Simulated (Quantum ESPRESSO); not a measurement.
# NaCrO2: energy over the lowest, ferro + against volume, fitted and tested on a withheld row

System: NaCrO2, 1 Na, 1 Cr and 2 O in the cell, space group R-3m. From the study “How volume moves the moments of NaCrO2”.

Method: LDA with U = 3.5 eV on Cr d; plane waves with GBRV 1.5 LDA potentials (Quantum ESPRESSO 7.5). Settings shared by all rows: cutoff 544.23 eV, fermi-dirac occupations, smearing width 0.136 eV. Dashes mark runs that did not finish or were not started for lack of time.

Results; the value marked ? is withheld:

```
volume (factor)  energy over the lowest, ferro + (meV an atom)
           0.94                                           8.33
           0.97                                           0.00
              1                                              ?
           1.03                                          14.65
           1.06                                          34.47
```

What energy over the lowest, ferro + should the row at volume = 1 factor hold? Fit a suitable law to the other rows.

**Law.** Energy against volume follows the Birch–Murnaghan form, which is a polynomial in the Eulerian strain: second order (which fixes B′ at 4), a parabola in t = (V/1)^(−2/3) − 1. In symbols, E = c0 + c1 t + c2 t², with energy over the lowest, ferro + in meV an atom.

**Fit.** Least squares on 4 rows gives c0 = 2.6659, c1 = -375.111 and c2 = 12085.8.

```csv
volume (factor),t,computed,fit,computed − fit
0.94,0.042113,8.33,8.303,0.027
0.97,0.020514,0.00,0.057,-0.057
1.03,-0.019513,14.65,14.587,0.063
1.06,-0.038101,34.47,34.503,-0.033
```

The slope vanishes at t = 0.01552, so the minimum lies at V = 1 × (1 + t)^(−3/2) = 0.9772. That is the minimum of this magnetic state alone.

Shape and fractional positions are held, so this modulus can lie above that of a cell free to relax.

**Prediction.** At volume = 1 factor, t = 0, so the law predicts 2.666 meV an atom. The computed value is 2.68 meV an atom, 0.014 above the prediction. The row lies between fitted rows, so this is an interpolation.

Wall times in the study that this comes from, which may hold more runs than are used here (Quantum ESPRESSO's pw.x, NaCrO2, cutoff 544.2 eV), all on 4 MPI ranks of Intel Xeon Platinum 8175M at 2.50GHz (Skylake/Cascade Lake), shared host:

| run | level | atoms | k-mesh | runs | wall time |
| --- | --- | --- | --- | --- | --- |
| SCF | LDA+U, spin-polarised | 4 | 8×8×8 | 5 | 83 s to 2.3 min each |
| SCF (stopped at its time limit) | LDA+U, spin-polarised | 8 | 4×8×8 | 6 | 1.9 to 10 min each |
| SCF | LDA+U | 4 | 8×8×8 | 3 | 55 to 61 s each |
| SCF (stopped at its time limit) | LDA+U | 4 | 8×8×8 | 2 | 28 to 48 s each |
| SCF (stopped at its time limit) | LDA+U, spin-polarised | 4 | 8×8×8 | 1 | 66 s |

[Logs and program files are shortened in this print: banners, set-up blocks, solver, clock and traceback lines can be left out without a mark of their own.]

[Logs are printed without paths, hosts, clocks, repeated set-up lines and the standing remarks that a program may print on its own settings, such as how far it seeks lower states.]

[Hosts, paths, dates, database ids (printed as entryN), source tags and the programs' standing remarks are cut or masked in the printed files.]

[Where a cell is said to come from a database of computed structures, the database is the Materials Project.]
